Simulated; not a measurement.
## Charge state +1 of Co_B in BP (F-43m)

Aim: the structure, spin and electronic states of Co_B in BP (F-43m) with charge +1. The model is a cell of 54 host atoms with 1 B taken out and 1 Co put in.

Main program and level: unnamed code; plane-wave PAW DFT, r2SCAN; relaxation and single points of a defect supercell at fixed charge in a uniform background.

## 1. The structure

The cell holds 54 atoms: 26 B, 27 P and 1 Co. Cell: a = 9.623 Å, b = 9.623 Å, c = 9.623 Å, α = 60.0°, β = 60.0°, γ = 60.0°. It derives from BP (space group F-43m). Nearest the centre at fractional (0.667, 0.333, 0.667): Co47 at 0.00 Å, P22 at 1.96 Å, P40 at 1.96 Å, P24 at 1.96 Å, P28 at 1.96 Å, B41 at 3.21 Å, B35 at 3.21 Å, B29 at 3.21 Å. The cell carries charge +1.

Screening for the image-charge correction: ε∞ = 9.31, ε0 = 9.42, computed on the host (DFPT, PBEsol, on the r2SCAN cell), and a cell off the functional's own equilibrium shifts the ionic part.

The cell's shortest repeat is 9.6 Å.

The run is spin-polarised, with the moment locked to 1 μB.

## 2. Relaxing the atoms, r2SCAN

Random displacements of about 0.05 Å break the site symmetry at the start, so that the relaxation can reach a distorted minimum if there is one. Forces are taken on a 2×2×2 shifted mesh. The cell holds 1 electron fewer than the neutral one, with a uniform background that keeps it neutral on the whole. The electron count is odd, so at least one spin is unpaired; this run locks the moment at 1 μB.

Input file qp1_M1.relax/input.yaml:

```yaml
crystal:
  lattice:
    - [0.0, 6.80455623, 6.80455623]
    - [6.80455623, 0.0, 6.80455623]
    - [6.80455623, 6.80455623, 0.0]
  atoms:
    - { symbol: B, position: [0.0, 0.0, 0.0] }
    - { symbol: P, position: [0.25, 0.25, 0.25] }
    - { symbol: B, position: [0.0, 0.0, 0.33333333] }
    - { symbol: P, position: [0.25, 0.25, 0.58333333] }
    - { symbol: B, position: [0.0, 0.0, 0.66666667] }
    - { symbol: P, position: [0.25, 0.25, 0.91666667] }
    - { symbol: B, position: [0.0, 0.33333333, 0.0] }
    - { symbol: P, position: [0.25, 0.58333333, 0.25] }
    - { symbol: B, position: [0.0, 0.33333333, 0.33333333] }
    - { symbol: P, position: [0.25, 0.58333333, 0.58333333] }
    - { symbol: B, position: [0.0, 0.33333333, 0.66666667] }
    - { symbol: P, position: [0.25, 0.58333333, 0.91666667] }
    - { symbol: B, position: [0.0, 0.66666667, 0.0] }
    - { symbol: P, position: [0.25, 0.91666667, 0.25] }
    - { symbol: B, position: [0.0, 0.66666667, 0.33333333] }
    - { symbol: P, position: [0.25, 0.91666667, 0.58333333] }
    - { symbol: B, position: [0.0, 0.66666667, 0.66666667] }
    - { symbol: P, position: [0.25, 0.91666667, 0.91666667] }
    - { symbol: B, position: [0.33333333, 0.0, 0.0] }
    - { symbol: P, position: [0.58333333, 0.25, 0.25] }
    - { symbol: B, position: [0.33333333, 0.0, 0.33333333] }
    - { symbol: P, position: [0.58333333, 0.25, 0.58333333] }
    - { symbol: B, position: [0.33333333, 0.0, 0.66666667] }
    - { symbol: P, position: [0.58333333, 0.25, 0.91666667] }
    - { symbol: B, position: [0.33333333, 0.33333333, 0.0] }
    - { symbol: P, position: [0.58333333, 0.58333333, 0.25] }
    - { symbol: B, position: [0.33333333, 0.33333333, 0.33333333] }
    - { symbol: P, position: [0.58333333, 0.58333333, 0.58333333] }
    - { symbol: B, position: [0.33333333, 0.33333333, 0.66666667] }
    - { symbol: P, position: [0.58333333, 0.58333333, 0.91666667] }
    - { symbol: B, position: [0.33333333, 0.66666667, 0.0] }
    - { symbol: P, position: [0.58333333, 0.91666667, 0.25] }
    - { symbol: B, position: [0.33333333, 0.66666667, 0.33333333] }
    - { symbol: P, position: [0.58333333, 0.91666667, 0.58333333] }
    - { symbol: B, position: [0.33333333, 0.66666667, 0.66666667] }
    - { symbol: P, position: [0.58333333, 0.91666667, 0.91666667] }
    - { symbol: B, position: [0.66666667, 0.0, 0.0] }
    - { symbol: P, position: [0.91666667, 0.25, 0.25] }
    - { symbol: B, position: [0.66666667, 0.0, 0.33333333] }
    - { symbol: P, position: [0.91666667, 0.25, 0.58333333] }
    - { symbol: B, position: [0.66666667, 0.0, 0.66666667] }
    - { symbol: P, position: [0.91666667, 0.25, 0.91666667] }
    - { symbol: B, position: [0.66666667, 0.33333333, 0.0] }
    - { symbol: P, position: [0.91666667, 0.58333333, 0.25] }
    - { symbol: B, position: [0.66666667, 0.33333333, 0.33333333] }
    - { symbol: P, position: [0.91666667, 0.58333333, 0.58333333] }
    - { symbol: Co, position: [0.66666667, 0.33333333, 0.66666667], spin: 1.0 }
    - { symbol: P, position: [0.91666667, 0.58333333, 0.91666667] }
    - { symbol: B, position: [0.66666667, 0.66666667, 0.0] }
    - { symbol: P, position: [0.91666667, 0.91666667, 0.25] }
    - { symbol: B, position: [0.66666667, 0.66666667, 0.33333333] }
    - { symbol: P, position: [0.91666667, 0.91666667, 0.58333333] }
    - { symbol: B, position: [0.66666667, 0.66666667, 0.66666667] }
    - { symbol: P, position: [0.91666667, 0.91666667, 0.91666667] }
  host:
    repeats: [3, 3, 3]
    atoms:
      - { symbol: B, position: [0.0, 0.0, 0.0] }
      - { symbol: P, position: [0.75, 0.75, 0.75] }
total_charge: 1
basis:
  ecutwfc: 500
  xc_grid: 2
hamiltonian:
  xc: r2scan
  pseudopotentials: { kind: paw, paw: { folder: soft_1 } }
kpoints:
  mp_grid: { grid: [2, 2, 2], shift: [0.5, 0.5, 0.5] }
magnetization:
  spin_polarized: true
  initial_magnetization: 1
  spin_locking: { lock_magnetization: hard }
scf:
  occupations: { method: fixed }
  max_iter: 80
output:
  forces: true
  charged_corrections:
    epsilon: 9.31
    static_epsilon: 9.42
    defect_position: [0.666667, 0.333333, 0.666667]
relax:
  f_tol: 0.02
  max_steps: 80
  random_displacement: { amplitude: 0.05, seed: 3929 }
checkpoint:
  write: "../qp1_M1.relax.run"
  compress: false
  write_wavefunctions: true
  write_every: 100000
```

Command:

```sh
$ dft run input.yaml --threads 4 --pin off --max-ram 7536MiB --backend cpu --events-out ev --progress --plain --runs-dir out
```

Numbers of over 12 decimals in the logs are rounded to 6 here.

What it wrote:

```text
[... repeated set-up lines and file paths are left out, and long positions are rounded to six places ...]
Warning: This run holds its total moment fixed (magnetization.spin_locking.lock_magnetization: hard) and mixes its density by anderson or broyden (scf.mixing.algorithm, typed or taken by auto). [...]
Engine: dft, aarch64-unknown-linux-gnu
Pseudopotentials: kind: paw
Pseudopotential: B, paw, valence charge 3, recommended cutoff 500 eV (meta_gga), soft_1/B.paw
Pseudopotential: P, paw, valence charge 5, recommended cutoff 500 eV (meta_gga), soft_1/P.paw
Pseudopotential: Co, paw, valence charge 17, recommended cutoff 500 eV (meta_gga), soft_1/Co.paw
Functional definition: r2SCAN
  parameter k0 = 0.174
  parameter k1 = 0.065
  parameter a1 = 4.9479
  exchange = r2scan_x(k0 = k0, k1 = k1, a1 = a1)
  correlation = r2scan_c
Crystal: 54 atoms, lattice volume = 630.129 Å³
Basis set: ecut = 500 eV, 16049 PW (Γ), exchange–correlation on 144×144×144 points (8 copies of the dense FFT grid, shifted against one another)
Bands: 169, of which v1, the nominal top of the filled ones, is band 115 counted from 1 (114 counted from 0)
Symmetry: 1 space group operations
k-points: 4 of 8 (time reversal used)
Non-local potential: B, projectors of the file, l = 0: 2, l = 1: 2, l = 2: 1
Non-local potential: P, projectors of the file, l = 0: 2, l = 1: 2, l = 2: 1
Non-local potential: Co, projectors of the file, l = 0: 3, l = 1: 2, l = 2: 3, l = 3: 1
PAW form: soft (Blöchl's): semilocal exchange-correlation on the pseudo side does not see the compensation charge
PAW frozen core: B, regenerated for the run's functional (the file was generated under x = pbe(κ = 0.804, μ = 0.219515), c = pbe(β = 0.066725))
PAW frozen core: P, regenerated for the run's functional (the file was generated under x = pbe(κ = 0.804, μ = 0.219515), c = pbe(β = 0.066725))
PAW frozen core: Co, regenerated for the run's functional (the file was generated under x = pbe(κ = 0.804, μ = 0.219515), c = pbe(β = 0.066725))
PAW one-centre angular grid: B, 302 points (default); XC on 223 of its mesh's 2233 points in the sphere
PAW one-centre angular grid: P, 302 points (default); XC on 160 Gauss nodes
PAW one-centre angular grid: Co, 590 points (default); XC on 160 Gauss nodes
Initial density: superposition of atomic densities (chi_scale 0.1, normalization cell)
Starting moments: Σ|m| = 1 μB on 1 of 54 sites
Initial wavefunctions: pseudopotential atomic-orbital guess
Functional: x = r2scan, c = r2scan; τ floored in thin density (d = 2e-4 eV/Å³)
SCF iter   1: F=—  HF=-29741.688241 eV  |F-HF|=—  |Δ(HF+E_count)|=         —  Δρ=5.88e-2 (↑4.59e-2 ↓5.88e-2)  dr2=7.13e1  dr2_τ=1.36e0  dr2_m=7.07e-1  M=1.000 μB ∫|m|=1.016 μB  β_m=1.20  ethr=3.10e-3  ⟨swp⟩=5.1  Hψ=4948  notcnv=0  defer=403
preconditioner: auto → Resta (q_TF=auto, 2.305 Å⁻¹)  ε∞=4.6  [insulator: Δε(μ)=0.127 eV  Ē_g=11.566 eV  n_scr=136 (ndim 8)  ℏωp=22.0 eV  f_vac=0.000  ε∞_Penn≈4.6]
spin=Collinear: Resta preconditioning applied to the charge; magnetization (m = ρ↑ − ρ↓) channel mixes plain (no charge-response kernel on spin).
SCF iter   2: F=—  HF=-29734.747006 eV  |F-HF|=—  |Δ(HF+E_count)|=    6.94e0  Δρ=4.85e-2 (↑3.87e-2 ↓4.85e-2)  dr2=4.18e1  dr2_τ=1.19e-1  dr2_m=2.71e-1  M=1.000 μB ∫|m|=1.123 μB  β_m=1.20  ethr=3.10e-3  ⟨swp⟩=5.1  Hψ=2509  notcnv=0  defer=417  κ⁻¹=1.0e0(r=1)
SCF iter   3: F=—  HF=-29732.566223 eV  |F-HF|=—  |Δ(HF+E_count)|=    2.18e0  Δρ=2.79e-2 (↑2.69e-2 ↓2.79e-2)  dr2=1.95e1  dr2_τ=3.45e-2  dr2_m=6.96e-3  M=1.000 μB ∫|m|=1.127 μB  β_m=1.20  ethr=3.10e-3  ⟨swp⟩=4.0  Hψ=2310  notcnv=0  defer=415  κ⁻¹=3.4e-2(r=2)
SCF iter   4: F=—  HF=-29730.211213 eV  |F-HF|=—  |Δ(HF+E_count)|=    2.36e0  Δρ=1.01e-2 (↑1.01e-2 ↓7.91e-3)  dr2=1.69e0  dr2_τ=6.70e-3  dr2_m=3.40e-2  M=1.000 μB ∫|m|=1.196 μB  β_m=1.20  ethr=3.10e-3  ⟨swp⟩=3.0  Hψ=2113  notcnv=0  defer=418  κ⁻¹=5.6e-3(r=3)
SCF iter   5: F=—  HF=-29730.211963 eV  |F-HF|=—  |Δ(HF+E_count)|=   7.51e-4  Δρ=4.51e-3 (↑4.42e-3 ↓4.51e-3)  dr2=5.23e-1  dr2_τ=1.42e-3  dr2_m=2.61e-3  M=1.000 μB ∫|m|=1.175 μB  β_m=1.20  ethr=7.36e-4  ⟨swp⟩=2.0  Hψ=1016  notcnv=0  defer=418  κ⁻¹=1.3e-3(r=4)
SCF iter   6: F=—  HF=-29730.209685 eV  |F-HF|=—  |Δ(HF+E_count)|=   2.28e-3  Δρ=1.42e-3 (↑1.35e-3 ↓1.42e-3)  dr2=4.52e-2  dr2_τ=2.90e-4  dr2_m=3.47e-4  M=1.000 μB ∫|m|=1.161 μB  β_m=1.20  ethr=2.28e-4  ⟨swp⟩=3.0  Hψ=1899  notcnv=0  defer=420  κ⁻¹=3.6e-4(r=5)
SCF iter   7: F=—  HF=-29730.216986 eV  |F-HF|=—  |Δ(HF+E_count)|=   7.30e-3  Δρ=9.91e-4 (↑8.42e-4 ↓9.91e-4)  dr2=1.64e-2  dr2_τ=1.95e-4  dr2_m=9.34e-5  M=1.000 μB ∫|m|=1.166 μB  β_m=1.20  ethr=1.97e-5  ⟨swp⟩=3.9  Hψ=2116  notcnv=0  defer=420  κ⁻¹=9.9e-6(r=6)
SCF iter   8: F=—  HF=-29730.219825 eV  |F-HF|=—  |Δ(HF+E_count)|=   2.84e-3  Δρ=5.02e-4 (↑2.84e-4 ↓5.02e-4)  dr2=2.60e-3  dr2_τ=2.93e-5  dr2_m=1.56e-4  M=1.000 μB ∫|m|=1.175 μB  β_m=1.20  ethr=7.16e-6  ⟨swp⟩=3.0  Hψ=1357  notcnv=0  defer=420  κ⁻¹=1.5e-6(r=7)
SCF iter   9: F=—  HF=-29730.220221 eV  |F-HF|=—  |Δ(HF+E_count)|=   3.95e-4  Δρ=1.25e-4 (↑1.20e-4 ↓1.25e-4)  dr2=4.45e-4  dr2_τ=1.76e-6  dr2_m=6.42e-7  M=1.000 μB ∫|m|=1.172 μB  β_m=1.20  ethr=1.14e-6  ⟨swp⟩=2.5  Hψ=2284  notcnv=0  defer=420  κ⁻¹=8.0e-7(r=8)
SCF iter  10: F=—  HF=-29730.220282 eV  |F-HF|=—  |Δ(HF+E_count)|=   6.14e-5  Δρ=6.16e-5 (↑6.16e-5 ↓3.59e-5)  dr2=6.75e-5  dr2_τ=2.87e-7  dr2_m=1.98e-6  M=1.000 μB ∫|m|=1.169 μB  β_m=1.20  ethr=1.94e-7  ⟨swp⟩=2.5  Hψ=1586  notcnv=0  defer=420  κ⁻¹=5.3e-7(r=8)
SCF iter  11: F=—  HF=-29730.220288 eV  |F-HF|=—  |Δ(HF+E_count)|=   5.71e-6  Δρ=2.27e-5 (↑2.10e-5 ↓2.27e-5)  dr2=1.19e-5  dr2_τ=1.25e-7  dr2_m=5.38e-8  M=1.000 μB ∫|m|=1.169 μB  β_m=1.20  ethr=2.95e-8  ⟨swp⟩=2.0  Hψ=1842  notcnv=0  defer=420  κ⁻¹=1.2e-7(r=8)
SCF iter  12: F=-29730.220283 eV  HF=-29730.220285 eV  |F-HF|=2.01e-6  |Δ(HF+E_count)|=   2.84e-6  Δρ=1.33e-5 (↑8.91e-6 ↓1.33e-5)  dr2=2.51e-6  dr2_τ=3.07e-8  dr2_m=5.09e-8  M=1.000 μB ∫|m|=1.170 μB  ethr=4.37e-9  ⟨swp⟩=4.5  Hψ=3615  notcnv=0
SCF 1 converged in 12 iterations: F = -29730.220283 eV  dr2 = 2.51e-6
  greatest PAW one-centre occupation: 1.001 electrons in one spin orbital (limit 2), on the Co atom at site 46 (counted from 0), in its partial waves of l = 1
relax step   1: F+E_penalty+E_count = -29730.22028312 eV  Δ(F+E_penalty+E_count) = +0.000e0 eV  max|allowed force component| = 2.882e0 eV/Å  Δτ_max = 0.0000 Å  (12 SCF iters, dr2 threshold 1.00e-5 eV, accepted)
[... the SCF cycles and remarks between the steps are left out from here to the last step ...]
[...]
SCF iter   3: F=—  HF=-29732.802799 eV  |F-HF|=—  |Δ(HF+E_count)|=   3.61e-5  Δρ=1.27e-4 (↑1.23e-4 ↓1.27e-4)  dr2=1.49e-4  dr2_τ=1.79e-6  dr2_m=1.46e-7  M=1.000 μB ∫|m|=1.339 μB  β_m=1.20  ethr=1.50e-7  ⟨swp⟩=2.0  Hψ=1429  notcnv=0  defer=419  κ⁻¹=4.9e-2(r=2)
SCF iter   4: F=—  HF=-29732.802859 eV  |F-HF|=—  |Δ(HF+E_count)|=   6.03e-5  Δρ=7.53e-5 (↑6.05e-5 ↓7.53e-5)  dr2=8.51e-5  dr2_τ=2.86e-7  dr2_m=6.74e-7  M=1.000 μB ∫|m|=1.338 μB  β_m=1.20  ethr=6.49e-8  ⟨swp⟩=2.0  Hψ=1880  notcnv=0  defer=419  κ⁻¹=4.5e-2(r=3)
SCF iter   5: F=—  HF=-29732.802660 eV  |F-HF|=—  |Δ(HF+E_count)|=   1.99e-4  Δρ=2.37e-5 (↑2.14e-5 ↓2.37e-5)  dr2=7.68e-6  dr2_τ=4.80e-8  dr2_m=9.55e-8  M=1.000 μB ∫|m|=1.339 μB  β_m=1.20  ethr=3.72e-8  ⟨swp⟩=2.0  Hψ=1236  notcnv=0  defer=419  κ⁻¹=1.9e-3(r=4)
SCF iter   6: F=—  HF=-29732.802662 eV  |F-HF|=—  |Δ(HF+E_count)|=   2.15e-6  Δρ=1.16e-5 (↑1.16e-5 ↓1.06e-5)  dr2=2.07e-6  dr2_τ=1.01e-8  dr2_m=4.19e-8  M=1.000 μB ∫|m|=1.339 μB  β_m=1.20  ethr=3.35e-9  ⟨swp⟩=2.0  Hψ=1873  notcnv=0  defer=419  κ⁻¹=9.5e-4(r=5)
SCF iter   7: F=—  HF=-29732.802663 eV  |F-HF|=—  |Δ(HF+E_count)|=   7.21e-7  Δρ=3.94e-6 (↑3.35e-6 ↓3.94e-6)  dr2=2.07e-7  dr2_τ=1.67e-9  dr2_m=1.14e-8  M=1.000 μB ∫|m|=1.339 μB  β_m=1.20  ethr=9.05e-10  ⟨swp⟩=2.0  Hψ=1872  notcnv=0  defer=419  κ⁻¹=1.5e-4(r=6)
SCF iter   8: F=-29732.802663 eV  HF=-29732.802663 eV  |F-HF|=3.77e-8  |Δ(HF+E_count)|=   1.10e-7  Δρ=2.19e-6 (↑2.19e-6 ↓2.06e-6)  dr2=6.53e-8  dr2_τ=6.20e-10  dr2_m=4.12e-10  M=1.000 μB ∫|m|=1.339 μB  ethr=4.37e-11  ⟨swp⟩=4.9  Hψ=4037  notcnv=0
SCF 5 converged in 8 iterations: F = -29732.802663 eV  dr2 = 6.53e-8
relax step   5: F+E_penalty+E_count = -29732.80266324 eV  Δ(F+E_penalty+E_count) = -8.889e-4 eV  max|allowed force component| = 6.444e-3 eV/Å  Δτ_max = 0.0088 Å  (8 SCF iters, accepted)
NSCF: frozen V_eff on 4 k-points
the band table was solved once a step of the walk had ended and its energy, with any forces and stress, was formed, with the checks that follow a solve (8126 applications of the Hamiltonian). They found nothing against the state; [...]
iter 1 solved again at ethr=2.85e-11 eV; its pass at ethr=3.10e-3 eV (dr2=6.53e-8 eV) is discarded
SCF iter   1: F=—  HF=-29732.802663 eV  |F-HF|=—  |Δ(HF+E_count)|=         —  Δρ=2.19e-6 (↑2.19e-6 ↓2.06e-6)  dr2=6.54e-8  dr2_τ=6.20e-10  dr2_m=4.13e-10  M=1.000 μB ∫|m|=1.339 μB  β_m=1.20  ethr=2.85e-11  ⟨swp⟩=1.0  Hψ=3776  notcnv=0
SCF iter   2: F=-29732.802663 eV  HF=-29732.802663 eV  |F-HF|=2.64e-8  |Δ(HF+E_count)|=   2.27e-8  Δρ=1.54e-6 (↑1.51e-6 ↓1.54e-6)  dr2=3.50e-8  dr2_τ=3.14e-10  dr2_m=5.16e-11  M=1.000 μB ∫|m|=1.339 μB  ethr=2.85e-11  ⟨swp⟩=3.0  Hψ=3216  notcnv=0
SCF 6 converged in 2 iterations: F = -29732.802663 eV  dr2 = 3.50e-8
NSCF: frozen V_eff on 4 k-points
the band table was solved once a step of the walk had ended and its energy, with any forces and stress, was formed, with the checks that follow a solve (5034 applications of the Hamiltonian). They found nothing against the state; [...]
SCF converged after 2 iterations
Stability not checked: this state was not tested for a lower state beside it, because the mixer in use, unlike msr1, does not test its closes by its own steps (another_mixer; see scf.mixing.algorithm and scf.lower_state_search)
Magnetization: 1.0000 μB (115.0000 up, 114.0000 down)
Absolute magnetization: 1.3424 μB (∫|ρ↑−ρ↓|, with the PAW one-centre terms)
Spin contamination: 0.0943 ħ² per cell (⟨S²⟩ above its minimum at these occupations)
Per-site moments (μB) at R_I (Å): [(-0.000191161, 0.808113), (-0.000177671, 0.808650), (-0.000138098, 0.808236), [... 51 left out ...]
Free energy (F): -29732.802663 eV
Harris-Foulkes:  -29732.802663 eV  (|F-HF|=2.64e-8)
Internal energy: -29732.802663 eV  (E = F + TS)
E sigma→0 (E₀):  -29732.802663 eV
Fermi energy:    9.750010 (↑ 9.750010, ↓ 8.948546) eV
--- Per-component energies (eV) ---
  E_band       = 114.974731
  E_kinetic    = 3495.291163
  E_local      = -6616.082077  (includes V_loc(G=0)·N_el)
  E_nonlocal   = 1482.638645
  E_hartree    = 2747.838590
  E_xc         = -2787.388151
  E_vxc        = -3019.275731  (∫ρ·V_xc dr)
  E_paw        = -18940.713039  (= ΣΔE_a)
  E_vpaw       = -864.023565  (= ΣTr[D̂ρ^β])
  E_aug_tail   = -0.000069  (compensation charges beyond the density's cutoff)
  E_vtau       = 140.746735  (kinetic-family band-sum trace: ∫τ·v_τ [+ j·A + Jᵃ·Aᵃ] dr)
  E_ewald      = -9111.160282
  E_core_change = -3.227444  (= ΣΔE_core)
  E_smearing   = -0.000000  (= −TS)
  E_closure    = -0.000000  (closes the sum)
  E_deformation_potential = 16.522320  (in the stress; not in F)
  Σ components = -29732.802663   (vs F -29732.802663, Δ=0.00e0)
--- Forces (eV/Å), atoms counted from 1 ---
  atom   1  B      0.00119899     0.00009586    -0.00105107
  atom   2  P      0.00135308     0.00194144     0.00093743
  [... 19 atoms left out ...]
  atom  22  P      0.00205507     0.00584605     0.00467408
  [... 1 atom left out ...]
  atom  24  P      0.00385661     0.00379473    -0.00273575
  atom  25  B     -0.00207293     0.00040610     0.00075412
  [... 2 atoms left out ...]
  atom  28  P      0.00584549    -0.00059241     0.00499907
  atom  29  B     -0.00043630    -0.00104765    -0.00234665
  [... 5 atoms left out ...]
  atom  35  B     -0.00146689     0.00207781    -0.00122719
  [... 4 atoms left out ...]
  atom  40  P      0.00109280    -0.00017787     0.00298833
  atom  41  B     -0.00166189    -0.00369296    -0.00108180
  [... 3 atoms left out ...]
  atom  45  B     -0.00071880     0.00104110    -0.00325893
  [... 1 atom left out ...]
  atom  47  Co    -0.00199339    -0.00491383    -0.00387285
  [... 7 atoms left out ...]
  max |Σ_I F_I| component: 2.79e-3 eV/Å
--- Charged-cell corrections in eV (Makov–Payne, q = +1.000 e, ε = 9.420) ---
  F (periodic)     = -29732.802663  (uncorrected; the corrections below are reported, never added to it)
  E_corr1          = +0.257494  (monopole, q²α_M/2εL)
  F Makov-Payne    = -29732.545169  (F + E_corr1; no measured alignment; for a localised charge, not one spread in a band: unchecked)
  no potential alignment in this run, which stands beside a crystal: run the host's input off dft write-host-input, and read the two finished runs by dft place-levels (neither reads a slab, a wire or a sheet, whose cell leaves a vacuum)
--- Band table (eV; the first three rows and the last of 8) ---
  k-point 0 ↑: bands = ["-89.7034", "-51.6195", "-51.6187", "-51.5967", [... 161 left out ...] "15.7547", "15.7547", "15.8118", "16.0682"]
  k-point 1 ↑: bands = ["-89.7034", "-51.6194", "-51.6187", "-51.5967", [... 161 left out ...] "15.7062", "15.8356", "15.8433", "16.0560"]
  [... further k-points left out ...]
--- Relaxed structure (5 steps of the walk, 5 accepted, 0 SCFs on fresh bases) ---
  F+E_penalty+E_count = -29732.80266324 eV   max|allowed force component| = 6.444e-3 eV/Å
  atoms:
    - { symbol: B, position: [0.000101, -0.000716, 0.000155] }
    - { symbol: P, position: [0.250558, 0.248836, 0.250602] }
    [... 19 atoms left out ...]
    - { symbol: P, position: [0.577757, 0.243932, 0.577839] }
    [... 1 atom left out ...]
    - { symbol: P, position: [0.576965, 0.243082, 0.934792] }
    - { symbol: B, position: [0.330283, 0.333711, 0.001130] }
    [... 2 atoms left out ...]
    - { symbol: P, position: [0.576965, 0.600829, 0.577021] }
    - { symbol: B, position: [0.330726, 0.333805, 0.667729] }
    [... 5 atoms left out ...]
    - { symbol: B, position: [0.330284, 0.667193, 0.667638] }
    [... 4 atoms left out ...]
    - { symbol: P, position: [0.934838, 0.243038, 0.577001] }
    - { symbol: B, position: [0.667667, -0.003136, 0.667750] }
    [... 3 atoms left out ...]
    - { symbol: B, position: [0.667663, 0.333825, 0.330773] }
    [... 1 atom left out ...]
    - { symbol: Co, position: [0.667183, 0.333174, 0.667141] }
    [... 7 atoms left out ...]
```

Wall time 7 min (4 threads of Arm Neoverse V1, shared host); peak memory 3.7 GiB.

The steps of the relaxation:

```
step  energy less that of the first step (eV)  largest force component (eV/Å)
   1                                   0.0000                          2.8817
   2                                  -2.1644                          0.9681
   3                                  -2.5811                          0.0618
   4                                  -2.5815                          0.0635
   5                                  -2.5824                          0.0064
```

The atoms that moved most (Å, from the sites as typed, ahead of the random displacement, the mean shift of all atoms taken out):

```csv
atom,dx,dy,dz,length
P40,-0.087,0.080,0.080,0.143
P24,0.080,0.080,-0.087,0.142
P28,0.080,-0.086,0.080,0.142
P22,-0.075,-0.076,-0.075,0.131
B5,-0.014,0.014,-0.013,0.024
B9,-0.014,-0.013,0.014,0.024
B37,-0.013,0.014,-0.014,0.024
B51,-0.013,-0.014,0.014,0.024
```

The largest force component ends at 0.0064 eV/Å, within the tolerance of 0.02 eV/Å. The energy fell by 2.58 eV, counted from the randomly displaced start.

Neighbours of Co47 at the end:

| atom | distance (Å) |
| --- | --- |
| P24 | 2.103 |
| P40 | 2.103 |
| P28 | 2.103 |
| P22 | 2.106 |
| B11 | 3.218 |
| B43 | 3.218 |
| B53 | 3.218 |
| B5 | 3.227 |
| B9 | 3.227 |
| B37 | 3.228 |
| B51 | 3.228 |
| B25 | 3.228 |
| B35 | 3.228 |
| B41 | 3.231 |
| B45 | 3.231 |
| B29 | 3.232 |

[end of part 1 of 2]

[Logs are printed without paths, hosts, clocks, repeated set-up lines and the standing remarks that a program may print on its own settings, such as how far it seeks lower states.]

[Hosts, paths, dates, database ids (printed as entryN), source tags and the programs' standing remarks are cut or masked in the printed files.]

[A defect's name tells the site on which it was built; relaxed atoms can leave that site.]

[For some hosts the program warned that the k-mesh of the response run may be too coarse for force constants and the static dielectric constant; such warnings are not shown here.]
